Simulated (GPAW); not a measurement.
Consider RbAlF4 (P4/mmm).

```xyz
6
Lattice="3.6586 0.0000 0.0000 0.0000 3.6586 0.0000 0.0000 0.0000 6.3061" Properties=species:S:1:pos:R:3 pbc="T T T"
Rb    1.8293    1.8293    3.1530
Al    0.0000    0.0000    0.0000
F     0.0000    0.0000    4.5593
F     0.0000    0.0000    1.7468
F     0.0000    1.8293    0.0000
F     1.8293    0.0000    0.0000
```

Absorber: atom 2, with 2 F at 1.75 Å and 4 F at 1.83 Å (distorted octahedral, site symmetry 4/mmm). Method: GPAW, LDA, full core hole (charged cell), 12-atom cell with 5.2 Å between holes, 5×5×5 k points, dipole transitions, Gaussian full width 0.9 eV up to 4 eV, rising linearly to 3.5 eV at 25 eV.

What does the Al K edge look like?

Main maxima up to 24 eV above the zero (height): 5.3 eV (3.63), 7.7 eV (2.96) and 18.1 eV (0.62). A K edge sees empty p states on the absorber. The total-energy difference plus the lowest empty eigenvalue puts the zero at 1567.55 eV. One term is added: -13.88 eV, since the hole is spin-paired here and a spin-polarised one costs that much less in the free atom (computed apart). The photon energy is then 1553.67 eV. The tabulated edge of the element is 1559 eV. The functional and the charged cell's background leave an error in such absolute values: in the free atom LDA prices this hole 7.2 eV below PBE (computed apart), and PBE is itself good to a few eV.

The Al K spectrum (energy from the lowest empty level; intensity scaled to a mean of 1 over the first 20 eV; polarised curves are means over the symmetry-equivalent atoms):

```tsv
E (eV)	isotropic	ε ⊥ c	ε ∥ c
-2.0	0.00	0.00	0.00
-1.0	0.00	0.00	0.00
0.0	0.00	0.00	0.00
1.0	0.02	0.03	0.00
2.0	0.02	0.03	0.01
3.0	0.61	0.83	0.15
4.0	1.69	2.23	0.62
5.0	3.45	4.44	1.46
6.0	2.73	3.70	0.77
7.0	2.17	1.90	2.69
8.0	2.83	1.35	5.80
9.0	1.07	0.60	2.01
10.0	0.44	0.54	0.23
11.0	0.47	0.54	0.34
12.0	0.50	0.44	0.60
13.0	0.50	0.40	0.72
14.0	0.49	0.41	0.64
15.0	0.47	0.39	0.62
16.0	0.48	0.35	0.74
17.0	0.56	0.44	0.80
18.0	0.62	0.58	0.71
19.0	0.58	0.58	0.57
20.0	0.48	0.49	0.47
21.0	0.41	0.40	0.42
22.0	0.37	0.36	0.40
23.0	0.37	0.35	0.40
24.0	0.38	0.36	0.43
25.0	0.40	0.37	0.48
26.0	0.45	0.41	0.54
27.0	0.52	0.49	0.58
28.0	0.55	0.55	0.55
29.0	0.56	0.60	0.48
30.0	0.55	0.61	0.41
31.0	0.52	0.59	0.38
32.0	0.47	0.51	0.39
```

The holes are only 5.2 Å apart, so the shape is probably not converged with cell size; no larger cell was run here. The mesh is coarse (0.26 Å⁻¹ between points), so small maxima may be mesh ripples. The structure is a published determination, not relaxed.

What the underlying runs cost (GPAW, LDA, RbAlF4, cutoff 500 eV), all on 2 MPI ranks of Arm Neoverse V2, shared host:

| run | atoms | k-mesh | spectrum's k-mesh | empty bands | core hole | wall time |
| --- | --- | --- | --- | --- | --- | --- |
| SCF | 6 | 7×7×4 | – | – | – | 13 s |
| core-level spectrum | 12 | 4×4×4 | 5×5×5 | 103 | FCH | 3.4 min |

[Banner, clock and machine lines of the logs are left out without a mark of their own.]

[Logs are printed without paths, hosts, clocks, repeated set-up lines and the standing remarks that a program may print on its own settings, such as how far it seeks lower states.]

[Hosts, paths, dates, database ids (printed as entryN), source tags and the programs' standing remarks are cut or masked in the printed files.]

[Lists of maxima count a maximum above −3 eV only where it reaches 4 % of the highest in the window and stands out from its surroundings by 2 % of it (1.5 % where it reaches 55 %); shoulders and weaker maxima are passed over, and of the rest the first, up to two pre-edge ones and the few strongest are named.]
